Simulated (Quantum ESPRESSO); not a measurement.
# The (210) face of bcc Li (12-atom slab): surface electronic structure, part 7 of 9

Aim: the bands that angle-resolved photoemission would see on the (210) face of bcc Li (12-atom slab), and the vacuum level.

Quantum ESPRESSO 7.5; DFT, PBEsol, plane waves, ultrasoft GBRV pseudopotentials, scalar-relativistic.

So far, work function, upper face (eV): step 7 (planar potential and vacuum level) 3.00.

## (8) Projected DOS and spectra (continued)

Window up to 2.9 eV. Shell moments, by row:

| element | shell | occupied states an atom | centre of occupied part (eV) | rms width of occupied part (eV) | centre up to the window's top (eV) | rms width up to the window's top (eV) |
| --- | --- | --- | --- | --- | --- | --- |
| Li | 2s | 0.2941 | -1.753 | 0.9411 | -0.6701 | 1.832 |
| Li | 2p | 0.7062 | -1.121 | 0.8115 | 0.4382 | 1.431 |

Recipe: projected DOS times atomic cross section and asymmetry factor (unpolarised light, 54.7° from the beam), occupied states only, Fermi edge at 300 K, a Lorentzian width of 0.05 eV growing by 0 eV per eV of binding energy, and a resolution of 0.6 eV. Each atom is damped by exp[−depth/(λ cos θ)], θ = 75° from the normal, λ from the universal curve. Curves are cut 10 eV under the photon energy, above any shell that the free atom's threshold puts out of reach, or at the lower edge of the window: 5.2 eV at 21.2 eV, 5.2 eV at 100 eV, 5.2 eV at 1486.7 eV, 5.2 eV at 5414.7 eV and 5.2 eV at 9251.7 eV. Matrix elements of the solid and inelastic losses aren't modelled, nor non-dipole terms, which matter above 3 keV.

How the area divides among the shells (%):

| shell | 21.2 eV | 100 eV | 1486.7 eV | 5414.7 eV | 9251.7 eV |
| --- | --- | --- | --- | --- | --- |
| Li 2s | 74.0 | 92.2 | 99.3 | 99.8 | 99.9 |
| Li 2p | 26.0 | 7.8 | 0.7 | 0.2 | 0.1 |

At the Fermi level the DOS is 7.83 states/eV a cell, and on the broadened curves Li 2p holds 87 % of the total there.

## (9) Bands by layer

The bands are solved at chosen points on the fixed potential, and their plane-wave coefficients give each state's share by layer.

Contents of bands.in:

```
&control
  calculation = 'bands'
  prefix = 'pes'
  outdir = './tmp'
  pseudo_dir = './pp'
  verbosity = 'high'
/
&system
  ibrav = 0
  nat = 12
  ntyp = 1
  ecutwfc = 40.0
  ecutrho = 200.0
  occupations = 'smearing'
  nbnd = 29
  smearing = 'fd'
  degauss = 0.00367
/
&electrons
  conv_thr = 1.2e-08
  mixing_beta = 0.3
  electron_maxstep = 120
  mixing_mode = 'local-TF'
  diago_full_acc = .true.
/
ATOMIC_SPECIES
Li 6.9400 li_pbesol_v1.4.uspp.F.UPF
CELL_PARAMETERS angstrom
 3.509300040 0.000000000 0.000000000
 0.000000000 7.847033530 0.000000000
 0.000000000 0.000000000 21.631736050
ATOMIC_POSITIONS crystal
Li 1.000000000 0.348143900 0.688922760
Li 0.500000000 0.023565970 0.656113180
Li 1.000000000 0.700974590 0.622406000
Li 0.500000000 0.404430860 0.582626990
Li 1.000000000 0.116666670 0.554413340
Li 0.500000000 0.816666670 0.518137780
Li 1.000000000 0.516666670 0.481862220
Li 0.500000000 0.216666670 0.445586660
Li 1.000000000 0.928902480 0.417373010
Li 0.500000000 0.632358750 0.377594000
Li 1.000000000 0.309767360 0.343886820
Li 0.500000000 -0.014810560 0.311077240
K_POINTS crystal
36
 0.50000000 0.00000000 0.00000000 1
 0.45833333 0.00000000 0.00000000 1
 0.41666667 0.00000000 0.00000000 1
 0.37500000 0.00000000 0.00000000 1
 0.33333333 0.00000000 0.00000000 1
 0.29166667 0.00000000 0.00000000 1
 ! [... 28 more points ...]
 0.50000000 0.16666667 0.00000000 1
 0.50000000 0.08333333 0.00000000 1
```

Started as:

```console
OMP_NUM_THREADS=1 mpirun -n 8 pw.x -nk 8 -in bands.in > bands.out
```

Log:

```text
[banner, memory and clock lines left out]
Program PWSCF v.7.5 starts

          URL

     Atomic positions and unit cell read from directory:
     ./tmp/pes.save/

     Message from routine setup:
     using ibrav=0 with symmetry is DISCOURAGED, use correct ibrav instead

     G-vector sticks info

     bravais-lattice index     =            0
     lattice parameter (alat)  =       6.6316  a.u.
     unit-cell volume          =    4019.8883 (a.u.)^3
     number of atoms/cell      =           12
     number of atomic types    =            1
     number of electrons       =        36.00
     number of Kohn-Sham states=           29
     kinetic-energy cutoff     =      40.0000  Ry
     charge density cutoff     =     200.0000  Ry
     Exchange-correlation= SLA  PW   PSX  PSC
                           (   1   4  10   8   0   0   0)

     celldm(1)=   6.631616  celldm(2)=   0.000000  celldm(3)=   0.000000
     celldm(4)=   0.000000  celldm(5)=   0.000000  celldm(6)=   0.000000

     crystal axes: (cart. coord. in units of alat)
               a(1) = (   1.000000   0.000000   0.000000 )
               a(2) = (   0.000000   2.236068   0.000000 )
               a(3) = (   0.000000   0.000000   6.164117 )

     reciprocal axes: (cart. coord. in units 2 pi/alat)
               b(1) = (  1.000000  0.000000  0.000000 )
               b(2) = (  0.000000  0.447214  0.000000 )
               b(3) = (  0.000000  0.000000  0.162229 )

     PseudoPot. # 1 for Li read from file:
     ./pp/li_pbesol_v1.4.uspp.F.UPF
     Pseudo is Ultrasoft, Zval =  3.0
     Generated by new atomic code, or converted to UPF format
     Using radial grid of  751 points,  5 beta functions with:
                l(1) =   0
                l(2) =   0
                l(3) =   0
                l(4) =   1
                l(5) =   1
     Q(r) pseudized with 10 coefficients,  rinner =    1.150   1.150   1.150

     atomic species   valence    mass     pseudopotential
     Li                3.00     6.94000     Li( 1.00)

      4 Sym. Ops., with inversion, found ( 2 have fractional translation)

                                    s                        frac. trans.

      isym =  1     identity

 cryst.   s( 1) = (     1          0          0      )
                  (     0          1          0      )
                  (     0          0          1      )

 cart.    s( 1) = (  1.0000000  0.0000000  0.0000000 )
                  (  0.0000000  1.0000000  0.0000000 )
                  (  0.0000000  0.0000000  1.0000000 )

      isym =  2     180 deg rotation - cart. axis [1,0,0]

 cryst.   s( 2) = (     1          0          0      )    f =(  0.5000000 )
                  (     0         -1          0      )       ( -0.3333333 )
                  (     0          0         -1      )       (  0.0000000 )

 cart.    s( 2) = (  1.0000000  0.0000000  0.0000000 )    f =(  0.5000000 )
                  (  0.0000000 -1.0000000  0.0000000 )       ( -0.7453560 )
                  (  0.0000000  0.0000000 -1.0000000 )       (  0.0000000 )

      isym =  3     inversion

 cryst.   s( 3) = (    -1          0          0      )    f =(  0.5000000 )
                  (     0         -1          0      )       ( -0.3333333 )
                  (     0          0         -1      )       (  0.0000000 )

 cart.    s( 3) = ( -1.0000000  0.0000000  0.0000000 )    f =(  0.5000000 )
                  (  0.0000000 -1.0000000  0.0000000 )       ( -0.7453560 )
                  (  0.0000000  0.0000000 -1.0000000 )       (  0.0000000 )

      isym =  4     inv. 180 deg rotation - cart. axis [1,0,0]

 cryst.   s( 4) = (    -1          0          0      )
                  (     0          1          0      )
                  (     0          0          1      )

 cart.    s( 4) = ( -1.0000000  0.0000000  0.0000000 )
                  (  0.0000000  1.0000000  0.0000000 )
                  (  0.0000000  0.0000000  1.0000000 )

   Cartesian axes

     site n.     atom                  positions (alat units)
         1        Li     tau(   1) = (   1.0000000   0.7784734   4.2466005  )
         2        Li     tau(   2) = (   0.5000000   0.0526951   4.0443584  )
         3        Li     tau(   3) = (   1.0000000   1.5674269   3.8365834  )
         4        Li     tau(   4) = (   0.5000000   0.9043349   3.5913809  )
         5        Li     tau(   5) = (   1.0000000   0.2608746   3.4174687  )
         6        Li     tau(   6) = (   0.5000000   1.8261222   3.1938619  )
         7        Li     tau(   7) = (   1.0000000   1.1553018   2.9702551  )
         8        Li     tau(   8) = (   0.5000000   0.4844814   2.7466483  )
         9        Li     tau(   9) = (   1.0000000   2.0770891   2.5727361  )
        10        Li     tau(  10) = (   0.5000000   1.4139972   2.3275336  )
        11        Li     tau(  11) = (   1.0000000   0.6926609   2.1197586  )
        12        Li     tau(  12) = (   0.5000000  -0.0331174   1.9175165  )

   Crystallographic axes

     site n.     atom                  positions (cryst. coord.)
         1        Li     tau(   1) = (  1.0000000  0.3481439  0.6889228  )
         2        Li     tau(   2) = (  0.5000000  0.0235660  0.6561132  )
         3        Li     tau(   3) = (  1.0000000  0.7009746  0.6224060  )
         4        Li     tau(   4) = (  0.5000000  0.4044309  0.5826270  )
         5        Li     tau(   5) = (  1.0000000  0.1166667  0.5544133  )
         6        Li     tau(   6) = (  0.5000000  0.8166667  0.5181378  )
         7        Li     tau(   7) = (  1.0000000  0.5166667  0.4818622  )
         8        Li     tau(   8) = (  0.5000000  0.2166667  0.4455867  )
         9        Li     tau(   9) = (  1.0000000  0.9289025  0.4173730  )
        10        Li     tau(  10) = (  0.5000000  0.6323587  0.3775940  )
        11        Li     tau(  11) = (  1.0000000  0.3097674  0.3438868  )
        12        Li     tau(  12) = (  0.5000000 -0.0148106  0.3110772  )

     number of k points=    36  Fermi-Dirac smearing, width (Ry)=  0.0037
                       cart. coord. in units 2pi/alat
        k(    1) = (   0.5000000   0.0000000   0.0000000), wk =   0.0555556
        k(    2) = (   0.4583333   0.0000000   0.0000000), wk =   0.0555556
        k(    3) = (   0.4166667   0.0000000   0.0000000), wk =   0.0555556
        k(    4) = (   0.3750000   0.0000000   0.0000000), wk =   0.0555556
        k(    5) = (   0.3333333   0.0000000   0.0000000), wk =   0.0555556
        k(    6) = (   0.2916667   0.0000000   0.0000000), wk =   0.0555556
        k(    7) = (   0.2500000   0.0000000   0.0000000), wk =   0.0555556
        k(    8) = (   0.2083333   0.0000000   0.0000000), wk =   0.0555556
        k(    9) = (   0.1666667   0.0000000   0.0000000), wk =   0.0555556
        k(   10) = (   0.1250000   0.0000000   0.0000000), wk =   0.0555556
        k(   11) = (   0.0833333   0.0000000   0.0000000), wk =   0.0555556
        k(   12) = (   0.0416667   0.0000000   0.0000000), wk =   0.0555556
        k(   13) = (   0.0000000   0.0000000   0.0000000), wk =   0.0555556
        k(   14) = (   0.0000000   0.0372678   0.0000000), wk =   0.0555556
        k(   15) = (   0.0000000   0.0745356   0.0000000), wk =   0.0555556
        k(   16) = (   0.0000000   0.1118034   0.0000000), wk =   0.0555556
[...]
cryst. coord.
[...]
k(   29) = (   0.4166667   0.5000000   0.0000000), wk =   0.0555556
        k(   30) = (   0.4583333   0.5000000   0.0000000), wk =   0.0555556
        k(   31) = (   0.5000000   0.5000000   0.0000000), wk =   0.0555556
        k(   32) = (   0.5000000   0.4166667   0.0000000), wk =   0.0555556
        k(   33) = (   0.5000000   0.3333333   0.0000000), wk =   0.0555556
        k(   34) = (   0.5000000   0.2500000   0.0000000), wk =   0.0555556
        k(   35) = (   0.5000000   0.1666667   0.0000000), wk =   0.0555556
        k(   36) = (   0.5000000   0.0833333   0.0000000), wk =   0.0555556

     Dense  grid:   191943 G-vectors     FFT dimensions: (  30,  72, 192)

     Smooth grid:   137473 G-vectors     FFT dimensions: (  30,  60, 180)

     Dynamical RAM for                 wfc:       7.60 MB

     Dynamical RAM for     wfc (w. buffer):       7.60 MB

     Dynamical RAM for           str. fact:       2.93 MB

     Dynamical RAM for           local pot:       0.00 MB

     Dynamical RAM for          nlocal pot:      28.30 MB

     Dynamical RAM for                qrad:       0.49 MB

     Dynamical RAM for          rho,v,vnew:      18.28 MB

     Dynamical RAM for           G-vectors:      12.03 MB

     Dynamical RAM for          h,s,v(r/c):       0.15 MB

     Dynamical RAM for          <psi|beta>:       0.05 MB

     Dynamical RAM for                 psi:      15.20 MB

     Dynamical RAM for                hpsi:      15.20 MB

     Dynamical RAM for                spsi:      15.20 MB

     Dynamical RAM for      wfcinit/wfcrot:      15.22 MB

     Dynamical RAM for           addusdens:      25.99 MB

     The potential is recalculated from file :
     ./tmp/pes.save/charge-density

     negative rho (up, down):  1.153E-05 0.000E+00
     Starting wfcs are   60 randomized atomic wfcs

     Band Structure Calculation
     Davidson diagonalization with overlap

     Computing kpt #:     1  of     5 on this pool

     Computing kpt #:     2  of     5 on this pool

     Computing kpt #:     3  of     5 on this pool
     c_bands:  1 eigenvalues not converged

     Computing kpt #:     4  of     5 on this pool

     Computing kpt #:     5  of     5 on this pool

     ethr =  3.33E-11,  avg # of iterations = 80.5

     End of band structure calculation

          k = 0.5000 0.0000 0.0000 ( 17154 PWs)   bands (ev):

   -48.1310 -48.1310 -47.8235 -47.8235 -47.6169 -47.6169 -47.2492 -47.2492
   -47.2332 -47.2332 -47.2040 -47.2040  -2.2731  -2.2731  -1.6140  -1.6140
    -0.9890  -0.9890  -0.6928  -0.6928  -0.4923  -0.4923  -0.1246  -0.1246
     1.2920   1.2920   1.8525   1.8525   2.2991

          k = 0.4583 0.0000 0.0000 ( 17154 PWs)   bands (ev):

   -48.1310 -48.1310 -47.8235 -47.8235 -47.6169 -47.6169 -47.2497 -47.2488
   -47.2337 -47.2328 -47.2040 -47.2039  -2.6456  -1.9753  -1.8637  -1.2388
    -1.0982  -1.0981  -0.9287  -0.5981  -0.4864  -0.4362  -0.1613   0.0067
     1.1593   1.3804   1.9115   1.9556   2.0536

          k = 0.4167 0.0000 0.0000 ( 17116 PWs)   bands (ev):

   -48.1311 -48.1311 -47.8236 -47.8236 -47.6170 -47.6170 -47.2503 -47.2484
   -47.2342 -47.2324 -47.2040 -47.2039  -2.9851  -2.3022  -1.4366  -1.3655
    -1.3009  -1.1667  -0.8342  -0.7254  -0.6392  -0.2804  -0.1053   0.1416
     1.1352   1.2713   1.7911   1.8909   2.1519

          k = 0.3750 0.0000 0.0000 ( 17096 PWs)   bands (ev):

   -48.1312 -48.1312 -47.8237 -47.8237 -47.6171 -47.6171 -47.2509 -47.2482
   -47.2347 -47.2321 -47.2040 -47.2039  -3.2914  -2.6024  -1.6344  -1.5498
    -1.4182  -0.9604  -0.9052  -0.8456  -0.4354  -0.3557  -0.0113   0.2044
     1.0242   1.2249   1.7047   1.7628   2.1933

          k = 0.3333 0.0000 0.0000 ( 17110 PWs)   bands (ev):

   -48.1313 -48.1313 -47.8238 -47.8238 -47.6172 -47.6172 -47.2516 -47.2480
   -47.2352 -47.2319 -47.2040 -47.2038  -3.5647  -2.8722  -1.8884  -1.7818
    -1.6626  -1.0975  -1.0740  -0.5595  -0.4339  -0.1548  -0.0041   0.2344
     0.7702   1.2511   1.7010   1.7468   2.2189

          k = 0.2917 0.0000 0.0000 ( 17135 PWs)   bands (ev):

   -48.1314 -48.1314 -47.8239 -47.8239 -47.6173 -47.6173 -47.2523 -47.2479
[...]
0.7029   1.1064   1.6870   1.7830   2.3226

          k = 0.2500 0.0000 0.0000 ( 17193 PWs)   bands (ev):

[...]
0.8637   0.9406   1.6257   1.8546   2.2441

          k = 0.2083 0.0000 0.0000 ( 17207 PWs)   bands (ev):

[...]
0.9067   1.1204   1.6238   1.9458   2.2382

          k = 0.1667 0.0000 0.0000 ( 17199 PWs)   bands (ev):

[...]
0.8492   1.1945   1.8315   1.9665   2.4452

          k = 0.1250 0.0000 0.0000 ( 17205 PWs)   bands (ev):

[...]
0.7697   1.1217   1.7065   2.1906   2.4432

          k = 0.0833 0.0000 0.0000 ( 17199 PWs)   bands (ev):

[...]
0.7018   1.0497   1.6119   2.1506   2.3789

          k = 0.0417 0.0000 0.0000 ( 17175 PWs)   bands (ev):

[...]
0.6579   1.0027   1.5540   2.1078   2.3319

          k = 0.0000 0.0000 0.0000 ( 17199 PWs)   bands (ev):

[...]
0.6428   0.9865   1.5345   2.0923   2.3154

          k = 0.0000 0.0373 0.0000 ( 17186 PWs)   bands (ev):

[...]
0.7381   1.0122   1.5547   1.9950   2.4153

          k = 0.0000 0.0745 0.0000 ( 17212 PWs)   bands (ev):

[...]
0.7911   1.1417   1.6144   1.8869   2.3777

          k = 0.0000 0.1118 0.0000 ( 17188 PWs)   bands (ev):

[...]
0.7420   1.2948   1.6778   1.8279   2.2237

[...]
k = 0.4167 0.2236 0.0000 ( 17186 PWs)   bands (ev):

[...]
1.2217   1.4198   1.4472   1.7266   2.0774

          k = 0.4583 0.2236 0.0000 ( 17196 PWs)   bands (ev):

[...]
1.4194   1.5772   1.6314   1.9103   2.3004

          k = 0.5000 0.2236 0.0000 ( 17196 PWs)   bands (ev):

[...]
1.5347   1.5347   2.0346   2.0346   2.2180

          k = 0.5000 0.1863 0.0000 ( 17172 PWs)   bands (ev):

[...]
1.4920   1.4920   2.0130   2.0130   2.2578

          k = 0.5000 0.1491 0.0000 ( 17162 PWs)   bands (ev):

[...]
1.4118   1.4118   1.9849   1.9849   2.2991

          k = 0.5000 0.1118 0.0000 ( 17208 PWs)   bands (ev):

[...]
-47.2332 -47.2332 -47.2040 -47.2040  -2.1711  -2.1711  -1.5389  -1.5389
    -1.3657  -1.3657  -0.8729  -0.8729  -0.5160  -0.5160   0.3752   0.3752
     1.3524   1.3524   1.9861   1.9861   2.1823

          k = 0.5000 0.0745 0.0000 ( 17160 PWs)   bands (ev):

   -48.1310 -48.1310 -47.8235 -47.8235 -47.6169 -47.6169 -47.2492 -47.2492
   -47.2332 -47.2332 -47.2040 -47.2040  -2.2276  -2.2276  -1.5782  -1.5782
    -1.2011  -1.2011  -0.7545  -0.7545  -0.5461  -0.5461   0.1689   0.1689
     1.3187   1.3187   1.9705   1.9705   2.1052

          k = 0.5000 0.0373 0.0000 ( 17144 PWs)   bands (ev):

   -48.1310 -48.1310 -47.8235 -47.8235 -47.6169 -47.6169 -47.2492 -47.2492
   -47.2332 -47.2332 -47.2040 -47.2040  -2.2617  -2.2617  -1.6048  -1.6048
    -1.0553  -1.0553  -0.6885  -0.6885  -0.5363  -0.5363  -0.0269  -0.0269
     1.2991   1.2991   1.8866   1.8866   2.1968

     XML data file, pseudopotentials, collected wavefunctions

                                        0.00s GPU  (     495 calls)
```

The job ended after 52 s (8 MPI ranks of Arm Neoverse V2, shared host).

A(k,E), total over k along the path and E. Zero: Fermi level.

Ten even steps from '_' (0.02 eV⁻¹) to '@' (5.96 eV⁻¹), each cell a mean:
```
++**++============------------====++++++++++==++++====--==++**++++++**++++
++========--------::----------====----------------====**##**====++======++
::::------==++++====------==----::::::::::::----==++++++==------::::::::::
..::::--==++==------------::::::--------------==++**++==--------====--::..
******++****++==--::::::::--==----------====++++##%%%%++--::::::::--==****
@@%%####++----==++++++++++======++++++++********==--==**++++==++++##%%@@@@
**%%%%##++====--------------======++++++++==--::..::--++##############****
++==++**++====++============++++==::::::::::::------::::==%%%%%%%%##**++++
==--::..--++**++========++==--::::--------------::::--====++++++++++======
..::::::::..::==++****++++======--::::::::::::::--==--====................
____..::::::::......::::::----::------------==----====::__________________
______..::::..::::::::::::::::====----------====--::______________________
__________....::::::..::::::::::::--====----::..__________________________
________________......::::::........______________________________________
__________________________________________________________________________
__________________________________________________________________________
__________________________________________________________________________
__________________________________________________________________________
__________________________________________________________________________
__________________________________________________________________________
__________________________________________________________________________
__________________________________________________________________________
```
Columns: k along the path (Å⁻¹) from 0 to 2.59 (not evenly spaced); rows upwards: E (eV) from -7.7 to 3.39.

A(k,E), top over k along the path and E. Zero: Fermi level.

Ten even steps from '0' (0.01 eV⁻¹) to '9' (1.96 eV⁻¹), each cell a mean:
```
5765544433333334455555456544565666765
6555543332222234443333334567865556666
2334445544444443222223345666544332222
2233454334444322344444445665433344322
7666766543333354334445566775432223467
9887544456666545666666665335655567999
5776654433334455566654322235779877655
6445545655544555422222233332477777666
3331245444555432233333332235443333333
1223212345554444322222224443310001111
0011222111222222333344443331000000000
0000111222222234444433332100000000000
0000001111122222223322110000000000000
0000000001111111100000000000000000000
0000000000000000000000000000000000000
0000000000000000000000000000000000000
0000000000000000000000000000000000000
0000000000000000000000000000000000000
0000000000000000000000000000000000000
0000000000000000000000000000000000000
0000000000000000000000000000000000000
0000000000000000000000000000000000000
```
Columns: k along the path (Å⁻¹) from 0 to 2.59 (not evenly spaced); rows upwards: E (eV) from -7.7 to 3.39.

A(k,E), middle over k along the path and E. Zero: Fermi level.

Values in eV⁻¹, 12 rows by 16 columns, each cell a mean:
```
0.48 0.55 0.36 0.34 0.14 0.14 0.29 0.37 0.32 0.47 0.45 0.37 0.62 0.74 0.58 0.50
0.21 0.37 0.52 0.44 0.28 0.25 0.26 0.29 0.28 0.37 0.58 0.55 0.52 0.47 0.42 0.20
0.90 0.83 0.82 0.52 0.38 0.38 0.47 0.48 0.53 0.67 1.03 1.13 0.48 0.48 0.62 0.89
1.39 1.16 0.48 0.40 0.50 0.51 0.46 0.68 0.69 0.55 0.37 0.67 1.17 0.85 1.22 1.36
0.73 0.67 1.01 0.82 0.55 0.54 0.65 0.46 0.45 0.50 0.46 0.37 0.84 1.43 1.07 0.88
0.32 0.37 0.26 0.56 0.87 0.88 0.56 0.37 0.34 0.31 0.43 0.74 0.41 0.14 0.18 0.22
0.05 0.18 0.39 0.35 0.24 0.23 0.43 0.68 0.75 0.76 0.61 0.18 0.05 0.04 0.04 0.04
0.02 0.03 0.06 0.19 0.33 0.36 0.33 0.24 0.18 0.11 0.06 0.03 0.02 0.02 0.02 0.02
0.01 0.01 0.02 0.03 0.03 0.04 0.04 0.03 0.03 0.03 0.02 0.02 0.01 0.01 0.01 0.01
0.01 0.01 0.01 0.01 0.01 0.02 0.02 0.02 0.01 0.01 0.01 0.01 0.01 0.01 0.01 0.01
0.01 0.01 0.01 0.01 0.01 0.01 0.01 0.01 0.01 0.01 0.01 0.01 0.01 0.01 0.01 0.01
0.00 0.00 0.01 0.01 0.01 0.01 0.01 0.01 0.01 0.01 0.01 0.00 0.00 0.00 0.00 0.00
```
Columns: k along the path (Å⁻¹) from 0 to 2.59 (not evenly spaced); rows upwards: E (eV) from -7.7 to 3.39.

(Continued in part 8 of 9.)

[Logs are printed without paths, hosts, clocks, repeated set-up lines and the standing remarks that a program may print on its own settings, such as how far it seeks lower states.]

[Hosts, paths, dates, database ids (printed as entryN), source tags and the programs' standing remarks are cut or masked in the printed files.]

[Maps of the electrostatic potential energy from the unnamed code leave out the sawtooth potential of an applied field or a dipole correction, so their vacuum need not be flat; work functions include it.]
